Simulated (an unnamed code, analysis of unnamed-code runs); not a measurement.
# Preparing SrMgF4 (Cmc2_1) as a host crystal

Before any defect goes in: SrMgF4 (Cmc2_1) at rest, and how it screens a charge.

Calculated with the unnamed code; plane-wave PAW DFT, PBEsol; relaxation of the host's cell and atoms, in the first sound run; inputs show where later runs differ.

### 1. Starting point

It takes space group Cmc2_1 (No. 36, orthorhombic). The conventional cell has a = 3.994 Å, b = 14.605 Å, c = 5.687 Å, α = 90.00°, β = 90.00°, γ = 90.00°. Nearest to Sr lie 9 F at 2.48 to 2.96 Å. Mg has 6 F at 1.97 to 2.04 Å nearest. Nearest to F lie 1 Mg at 1.98 Å and 3 Sr at 2.50 to 2.96 Å. Nearest to F lie 2 Mg at 1.97 to 2.04 Å and 2 Sr at 2.77 Å. F has 1 Mg at 2.04 Å and 3 Sr at 2.48 to 2.55 Å nearest. F has 2 Mg at 2.00 Å and 1 Sr at 2.68 Å nearest. Farther neighbours and most contacts between anions are not listed.

### 2. Host cell relaxation

Cell and atoms are relaxed together, until forces and stress fall under their thresholds.

Input file cell/input.yaml:

```yaml
crystal:
  lattice:
    - [1.996781, -7.302694, 0.0]
    - [1.996781, 7.302694, 0.0]
    - [0.0, 0.0, 5.68747]
  atoms:
    - { symbol: Sr, position: [0.342545, 0.657455, 0.044602] }
    - { symbol: Sr, position: [0.657455, 0.342545, 0.544602] }
    - { symbol: Mg, position: [0.915507, 0.084493, 0.59536] }
    - { symbol: Mg, position: [0.084493, 0.915507, 0.09536] }
    - { symbol: F, position: [0.838274, 0.161726, 0.310155] }
    - { symbol: F, position: [0.161726, 0.838274, 0.810155] }
    - { symbol: F, position: [0.03426, 0.96574, 0.430518] }
    - { symbol: F, position: [0.96574, 0.03426, 0.930518] }
    - { symbol: F, position: [0.798017, 0.201983, 0.789067] }
    - { symbol: F, position: [0.201983, 0.798017, 0.289067] }
    - { symbol: F, position: [0.416116, 0.583884, 0.613279] }
    - { symbol: F, position: [0.583884, 0.416116, 0.113279] }
basis:
  ecutwfc: 420
  xc_grid: 2
hamiltonian:
  xc: pbesol
kpoints:
  mp_grid: { grid: [7, 7, 5] }
scf:
  occupations: { method: fixed }
  max_iter: 100
relax:
  f_tol: 0.005
  max_steps: 60
  cell: {}
output:
  forces: true
  stress: true
checkpoint:
  write: "../cell.run"
  compress: false
  write_wavefunctions: false
  write_every: 100000
```

Launch:

```bash
$ dft run input.yaml --threads 12 --pin off --max-ram 56524MiB --backend cuda --events-out ev --progress --plain --runs-dir out --max-vram 78GiB
```

Numbers of over 12 decimals in the logs are rounded to 6 here.

The log of the run:

```text
Engine: dft, aarch64-unknown-linux-gnu
[...]
Pseudopotential: Sr, paw, valence charge 10, recommended cutoff 420 eV (normal), Sr.paw
Pseudopotential: Mg, paw, valence charge 10, recommended cutoff 420 eV (normal), Mg.paw
Pseudopotential: F, paw, valence charge 7, recommended cutoff 420 eV (normal), F.paw
Functional definition: PBEsol
[...]
Crystal: 12 atoms, lattice volume = 165.868 Å³
Basis set: ecut = 420 eV, 3253 PW (Γ), exchange–correlation on 108×108×80 points (8 copies of the dense FFT grid, shifted against one another)
Bands: 60, of which v1, the nominal top of the filled ones, is band 48 counted from 1 (47 counted from 0)
[...]
Space group: Cmc21 (ITA 36), of the structure as read, at distance tolerance 5.5e-5 Å
[...]
Crystal: 12 atoms, lattice volume = 159.158 Å³
Basis set: ecut = 420 eV, 3145 PW (Γ), exchange–correlation on 108×108×80 points (8 copies of the dense FFT grid, shifted against one another)
[...]
automatic band count: iteration 1 solves 56 bands in place of 60: the levels show a gap, and the empty bands left out lie too high to hold charge; the band table lists the bands solved (type scf.n_ext [...]
[...]
SCF 8 converged in 6 iterations: F = -17234.349970 eV  dr2 = 2.55e-11
[...]
relax step   9: F+E_penalty+E_count = -17234.35243100 eV  Δ(F+E_penalty+E_count) = -2.461e-3 eV  max|allowed force component| = 2.755e-3 eV/Å  Δτ_max = 0.0023 Å  P = +0.013 GPa  Ω = 159.496 Å³  energy [...]
[...]
SCF converged after 6 iterations
[...]
--- Stress (GPa, compression-positive) ---
       -0.001270       0.000000       0.000000
        0.000000      -0.007106      -0.000000
        0.000000      -0.000000       0.000178
  P = ⅓ Tr σ = -0.0027 GPa (-0.027 kbar)
--- Band table (eV; the first three rows and the last of 48) ---
[...]
--- Relaxed structure (8 steps of the walk, 7 accepted, 2 SCFs on fresh bases) ---
[...]
```

Run time: 6.2 s. Hardware: 1 × NVIDIA GB200 with 12 threads of Arm Neoverse V2, shared host; peak memory 1.1 GiB.

Step by step:

```
step  energy less that of the first step (eV)  largest force component (eV/Å)  pressure (GPa)  volume (Å³)
   1                                   0.0000                          0.1400           -3.28       165.87
   3                                  -0.1013                          0.0582           -0.20       159.99
   5                                  -0.1033                          0.0435           -0.01       160.04
   7                                  -0.1036                          0.0020            0.01       160.03
   9                                  -0.0881                          0.0028            0.01       159.50
  10                                  -0.0862                          0.0028            0.00       159.50
```

The log counts 2 steps on a newly chosen plane-wave basis, not all of them marked here; energy and pressure can jump at such steps.

```
conventional cell, symmetrised  before   after  change
                         a (Å)   3.994   3.930  -1.6 %
                         b (Å)  14.605  14.482  -0.8 %
                         c (Å)   5.687   5.605  -1.4 %
              volume (Å³/atom)   13.82   13.29  -3.8 %
```

The atoms that moved most (Å, as changes of fractional coordinates times the final cell):

| atom | dx | dy | dz | length |
| --- | --- | --- | --- | --- |
| F12 | 0.000 | -0.028 | 0.036 | 0.046 |
| F11 | 0.000 | 0.028 | 0.036 | 0.046 |
| Sr1 | 0.000 | 0.034 | -0.030 | 0.045 |
| Sr2 | 0.000 | -0.034 | -0.030 | 0.045 |
| F7 | 0.000 | -0.014 | 0.018 | 0.023 |
| F8 | 0.000 | 0.014 | 0.018 | 0.023 |
| F6 | 0.000 | 0.005 | -0.011 | 0.012 |
| F5 | 0.000 | -0.005 | -0.011 | 0.012 |

Numbers from this step:

| Property | Result |
| --- | --- |
| pressure | -0.002733 GPa |

The relaxation ends with a largest force component of 0.0028 eV/Å and a pressure of 0.00 GPa.

### 3. Dielectric tensors of the host

The response to a uniform electric field gives the electronic dielectric tensor.

This step: plane-wave PAW DFPT, PBEsol; dielectric tensors, Born charges and zone-centre modes of the host (unnamed code).

Input file eps/input.yaml:

```yaml
crystal:
  lattice:
    - [1.9647712072, -7.2409939701, 0.0]
    - [1.9647712072, 7.2409939701, 0.0]
    - [0.0, 0.0, 5.6054445531]
  atoms:
    - { symbol: Sr, position: [0.3402191375, 0.6597808625, 0.0392823079] }
    - { symbol: Sr, position: [0.6597808625, 0.3402191375, 0.5392823079] }
    - { symbol: Mg, position: [0.9160135903, 0.0839864097, 0.5949253748] }
    - { symbol: Mg, position: [0.0839864097, 0.9160135903, 0.0949253748] }
    - { symbol: F, position: [0.8386163867, 0.1613836133, 0.3081683211] }
    - { symbol: F, position: [0.1613836133, 0.8386163867, 0.8081683211] }
    - { symbol: F, position: [0.0352468827, 0.9647531173, 0.4336430175] }
    - { symbol: F, position: [0.9647531173, 0.0352468827, 0.9336430175] }
    - { symbol: F, position: [0.7978655077, 0.2021344923, 0.7872277711] }
    - { symbol: F, position: [0.2021344923, 0.7978655077, 0.2872277711] }
    - { symbol: F, position: [0.4141715549, 0.5858284451, 0.6197342076] }
    - { symbol: F, position: [0.5858284451, 0.4141715549, 0.1197342076] }
basis:
  ecutwfc: 420
hamiltonian:
  xc: pbesol
kpoints:
  mp_grid: { grid: [6, 6, 5] }
scf:
  occupations: { method: fixed }
  max_iter: 100
phonons:
  method: dfpt
  dielectric: true
  rigid_motions: translations
```

The log of the run:

```text
[...]
Crystal: 12 atoms, lattice volume = 159.496 Å³
Basis set: ecut = 420 eV, 3149 PW (Γ), exchange–correlation on 108×108×80 points (8 copies of the dense FFT grid, shifted against one another)
Bands: 60, of which v1, the nominal top of the filled ones, is band 48 counted from 1 (47 counted from 0)
[...]
k-points: 92 of 180 (irreducible under 1 space group operation, time reversal used)
[...]
SCF iter   1: F=—  HF=-17234.408576 eV  |F-HF|=—  |Δ(HF+E_count)|=         —  Δρ=1.41e-2  dr2=1.96e-1  ethr=1.77e-3  ⟨swp⟩=6.0  Hψ=22341  notcnv=0  defer=903
[...]
SCF iter   2: F=—  HF=-17234.350215 eV  |F-HF|=—  |Δ(HF+E_count)|=   5.84e-2  Δρ=2.30e-3  dr2=2.68e-3  ethr=2.04e-4  ⟨swp⟩=2.0  Hψ=9988  notcnv=0  defer=911
[...]
SCF iter   9: F=—  HF=-17234.350575 eV  |F-HF|=—  |Δ(HF+E_count)|=  2.58e-10  Δρ=6.88e-7  dr2=4.97e-10  ethr=1.57e-11  ⟨swp⟩=2.0  Hψ=8557  notcnv=0  defer=729
SCF iter  10: F=-17234.350575 eV  HF=-17234.350575 eV  |F-HF|=3.64e-11  |Δ(HF+E_count)|=  5.49e-10  Δρ=1.47e-7  dr2=3.10e-11  ethr=1.00e-12  ⟨swp⟩=17.2  Hψ=43636  notcnv=0
SCF 1 converged in 10 iterations: F = -17234.350575 eV  dr2 = 3.10e-11
[...]
SCF converged after 10 iterations
[...]
```

It took 20 s on 1 × NVIDIA GB200 with 12 threads; peak memory 3.6 GiB; 2.1 min of CPU time.

Electronic dielectric tensor:

```
2.24 0.00 0.00
0.00 2.16 0.00
0.00 0.00 2.21
```

Static dielectric tensor:

```
 7.57  0.00  0.00
 0.00 17.43  0.00
 0.00  0.00  8.17
```

The principal values of the electronic dielectric tensor are 2.16, 2.21 and 2.24. The principal values of the static dielectric tensor are 7.57, 8.17 and 17.43.

### 4. Primitive cell on a dense mesh

A dense mesh gives the host's converged energy, against which the supercell's sampling is tested.

This step: plane-wave PAW DFT, PBEsol; single point of the host's primitive cell on a dense mesh (unnamed code).

dense/input.yaml, as its differences from eps/input.yaml of step 3:

```diff
@@ -20,2 +20,3 @@
   ecutwfc: 420
+  xc_grid: 2
 hamiltonian:
@@ -23,9 +24,5 @@
 kpoints:
-  mp_grid: { grid: [6, 6, 5] }
+  mp_grid: { grid: [7, 7, 5] }
 scf:
-  occupations: { method: fixed }
-  max_iter: 100
-phonons:
-  method: dfpt
-  dielectric: true
-  rigid_motions: translations
+  occupations: { method: fermi_dirac, width: 0.01 }
+  max_iter: 80
```

The log of the run:

```text
[...]
Crystal: 12 atoms, lattice volume = 159.496 Å³
Basis set: ecut = 420 eV, 3149 PW (Γ), exchange–correlation on 108×108×80 points (8 copies of the dense FFT grid, shifted against one another)
Bands: 60, of which v1, the nominal top of the filled ones, is band 48 counted from 1 (47 counted from 0)
[...]
k-points: 48 of 245 (time reversal used)
[...]
SCF iter   2: F=—  HF=-17234.350147 eV  |F-HF|=—  |Δ(HF+E_count)|=   5.04e-2  Δρ=1.79e-3  dr2=1.96e-3  ethr=1.83e-4  ⟨swp⟩=2.3  Hψ=5172  notcnv=0  defer=336
[...]
SCF iter   6: F=—  HF=-17234.350596 eV  |F-HF|=—  |Δ(HF+E_count)|=   1.16e-5  Δρ=2.28e-5  dr2=7.45e-7  ethr=1.19e-8  ⟨swp⟩=2.2  Hψ=4416  notcnv=0  defer=96
SCF iter   7: F=-17234.350597 eV  HF=-17234.350597 eV  |F-HF|=1.43e-8  |Δ(HF+E_count)|=   7.88e-7  Δρ=4.62e-6  dr2=3.26e-8  ethr=1.66e-10  ⟨swp⟩=3.0  Hψ=6853  notcnv=0
SCF 1 converged in 7 iterations: F = -17234.350597 eV  dr2 = 3.26e-8
[...]
SCF converged after 7 iterations
Free energy (F): -17234.350597 eV
[...]
Fermi energy:    6.386754 eV
[...]
```

Run time: 1.1 s. Hardware: 1 × NVIDIA GB200 with 12 threads; peak memory 1.1 GiB.

### 5. Self-consistent run

This step: plane-wave PAW DFT, PBEsol; single point of the defect-free supercell, a test of its k-points (unnamed code).

System of this step: SrMgF4 (Cmc2_1). The cell holds 216 atoms: 36 Sr, 36 Mg and 144 F. Its edges and angles: a = 11.789 Å, b = 16.816 Å, c = 15.006 Å, α = 90.0°, β = 105.2°, γ = 90.0°.

Input file pristine.sampling/input.yaml:

```yaml
crystal:
  lattice:
    - [11.7886272435, 0.0, 0.0]
    - [0.0, 0.0, -16.8163336594]
    - [-3.9295424145, 14.4819879401, 0.0]
  atoms:
    - { symbol: Sr, position: [0.2199269542, 0.3202392307, 0.1597808625] }
    - { symbol: Sr, position: [0.1134063792, 0.153572564, 0.3402191375] }
    - { symbol: Mg, position: [0.0279954699, 0.1350248751, 0.0839864097] }
    - { symbol: Mg, position: [0.3053378634, 0.3016915417, 0.4160135903] }
    - { symbol: F, position: [0.0537945378, 0.2306105596, 0.1613836134] }
    - { symbol: F, position: [0.2795387956, 0.063943893, 0.3386163866] }
    - { symbol: F, position: [0.3215843724, 0.1887856608, 0.4647531172] }
    - { symbol: F, position: [0.0117489609, 0.0221189942, 0.0352468828] }
    - { symbol: F, position: [0.0673781641, 0.0709240763, 0.2021344924] }
    - { symbol: F, position: [0.2659551692, 0.237590743, 0.2978655077] }
    - { symbol: F, position: [0.1952761484, 0.1267552641, 0.0858284451] }
    - { symbol: F, position: [0.138057185, 0.2934219308, 0.4141715549] }
    - { symbol: Sr, position: [0.2199269542, 0.3202392307, 0.6597808625] }
    - { symbol: Sr, position: [0.1134063792, 0.153572564, 0.8402191375] }
    - { symbol: Mg, position: [0.0279954699, 0.1350248751, 0.5839864097] }
    - { symbol: Mg, position: [0.3053378634, 0.3016915417, 0.9160135903] }
    - { symbol: F, position: [0.0537945378, 0.2306105596, 0.6613836134] }
    - { symbol: F, position: [0.2795387956, 0.063943893, 0.8386163866] }
    - { symbol: F, position: [0.3215843724, 0.1887856608, 0.9647531172] }
    - { symbol: F, position: [0.0117489609, 0.0221189942, 0.5352468828] }
    - { symbol: F, position: [0.0673781641, 0.0709240763, 0.7021344924] }
    - { symbol: F, position: [0.2659551692, 0.237590743, 0.7978655077] }
    - { symbol: F, position: [0.1952761484, 0.1267552641, 0.5858284451] }
    - { symbol: F, position: [0.138057185, 0.2934219308, 0.9141715549] }
    - { symbol: Sr, position: [0.2199269542, 0.653572564, 0.1597808625] }
    - { symbol: Sr, position: [0.1134063792, 0.4869058974, 0.3402191375] }
    - { symbol: Mg, position: [0.0279954699, 0.4683582084, 0.0839864097] }
    - { symbol: Mg, position: [0.3053378634, 0.6350248751, 0.4160135903] }
    - { symbol: F, position: [0.0537945378, 0.563943893, 0.1613836134] }
    - { symbol: F, position: [0.2795387956, 0.3972772263, 0.3386163866] }
[... 180 atom lines left out ...]
    - { symbol: F, position: [0.9882510391, 0.8554523275, 0.9647531172] }
    - { symbol: F, position: [0.6784156276, 0.6887856608, 0.5352468828] }
    - { symbol: F, position: [0.7340448308, 0.737590743, 0.7021344924] }
    - { symbol: F, position: [0.9326218359, 0.9042574096, 0.7978655077] }
    - { symbol: F, position: [0.861942815, 0.7934219308, 0.5858284451] }
    - { symbol: F, position: [0.8047238516, 0.9600885975, 0.9141715549] }
basis:
  ecutwfc: 420
  xc_grid: 2
hamiltonian:
  xc: pbesol
kpoints:
  mp_grid: { grid: [1, 1, 1] }
scf:
  occupations: { method: fermi_dirac, width: 0.01 }
  max_iter: 80
```

The log of the run:

```text
[...]
Crystal: 216 atoms, lattice volume = 2870.931 Å³
Basis set: ecut = 420 eV, 56191 PW (Γ), exchange–correlation on 160×240×216 points (8 copies of the dense FFT grid, shifted against one another)
Bands: 1080, of which v1, the nominal top of the filled ones, is band 864 counted from 1 (863 counted from 0)
[...]
k-points: 1
[...]
SCF iter   2: F=—  HF=-310218.301752 eV  |F-HF|=—  |Δ(HF+E_count)|=   9.71e-1  Δρ=2.11e-3  dr2=4.03e-2  ethr=1.96e-4  ⟨swp⟩=3.0  Hψ=1872  notcnv=0  defer=212
[...]
SCF iter   6: F=—  HF=-310218.312848 eV  |F-HF|=—  |Δ(HF+E_count)|=   4.67e-3  Δρ=1.70e-5  dr2=6.74e-6  ethr=8.40e-9  ⟨swp⟩=2.0  Hψ=1552  notcnv=0  defer=133
SCF iter   7: F=-310218.312857 eV  HF=-310218.312857 eV  |F-HF|=2.32e-7  |Δ(HF+E_count)|=   8.57e-6  Δρ=4.18e-6  dr2=5.01e-7  ethr=5.79e-11  ⟨swp⟩=3.0  Hψ=2589  notcnv=0
SCF 1 converged in 7 iterations: F = -310218.312857 eV  dr2 = 5.01e-7
[...]
SCF converged after 7 iterations
Free energy (F): -310218.312857 eV
[...]
Fermi energy:    6.358138 eV
[...]
```

Elapsed: 1.9 s, on 1 × NVIDIA GB200 with 12 threads; peak memory 1.4 GiB; 3.9 s of CPU time.

Numbers from this step:

```yaml
energy_over_dense_mesh: -9.77e-6 eV/atom
```

### 6. Defect free supercell relaxed from its symmetric sites

This cell, the one that will hold the defects, is built from the relaxed host. Its coarser k-points can move the atoms a little, so it is relaxed from the symmetric sites, as the reference for the test of stability.

This step: plane-wave PAW DFT, PBEsol; relaxation of the defect-free supercell from its symmetric sites (unnamed code).

pristine.symmetric/input.yaml, as its differences from pristine.sampling/input.yaml of step 5:

```diff
@@ -53 +53,12 @@
   max_iter: 80
+output:
+  forces: true
+relax:
+  f_tol: 0.01
+  max_steps: 60
+  escape_saddle: false
+checkpoint:
+  write: "../pristine.symmetric.run"
+  compress: false
+  write_wavefunctions: false
+  write_every: 100000
```

The log of the run:

```text
[...]
Crystal: 216 atoms, lattice volume = 2870.931 Å³
Basis set: ecut = 420 eV, 56191 PW (Γ), exchange–correlation on 160×240×216 points (8 copies of the dense FFT grid, shifted against one another)
Bands: 1080, of which v1, the nominal top of the filled ones, is band 864 counted from 1 (863 counted from 0)
[...]
SCF 1 converged in 7 iterations: F = -310218.312857 eV  dr2 = 5.11e-7
[...]
relax step   1: F+E_penalty+E_count = -310218.31285736 eV  Δ(F+E_penalty+E_count) = +0.000e0 eV  max|allowed force component| = 2.803e-3 eV/Å  Δτ_max = 0.0000 Å  (7 SCF iters, dr2 threshold 2.50e-6 eV [...]
[...]
SCF iter   1: F=—  HF=-310218.312062 eV  |F-HF|=—  |Δ(HF+E_count)|=         —  Δρ=4.38e-6  dr2=5.12e-7  ethr=2.98e-11  ⟨swp⟩=1.0  Hψ=2683  notcnv=0  defer=212
[...]
SCF iter   2: F=—  HF=-310218.312857 eV  |F-HF|=—  |Δ(HF+E_count)|=   7.95e-4  Δρ=1.96e-6  dr2=1.73e-7  ethr=2.96e-11  ⟨swp⟩=2.0  Hψ=1732  notcnv=0  defer=212
[...]
SCF 2 converged in 3 iterations: F = -310218.312857 eV  dr2 = 5.81e-8
[...]
relax step   2: F+E_penalty+E_count = -310218.31285739 eV  Δ(F+E_penalty+E_count) = -2.357e-8 eV  max|allowed force component| = 2.792e-3 eV/Å  Δτ_max = 0.0000 Å  (3 SCF iters, accepted)
SCF converged after 3 iterations
[...]
```

The job ended after 2.6 s (1 × NVIDIA GB200 with 12 threads; peak memory 1.5 GiB; 6.2 s of CPU time).

(Continued in part 2 of 2.)

[Logs are printed without paths, hosts, clocks, repeated set-up lines and the standing remarks that a program may print on its own settings, such as how far it seeks lower states.]

[Hosts, paths, dates, database ids (printed as entryN), source tags and the programs' standing remarks are cut or masked in the printed files.]

[Runs of the host that timed out are not shown.]

[For some hosts the program warned that the k-mesh of the response run may be too coarse for force constants and the static dielectric constant; such warnings are not always shown.]
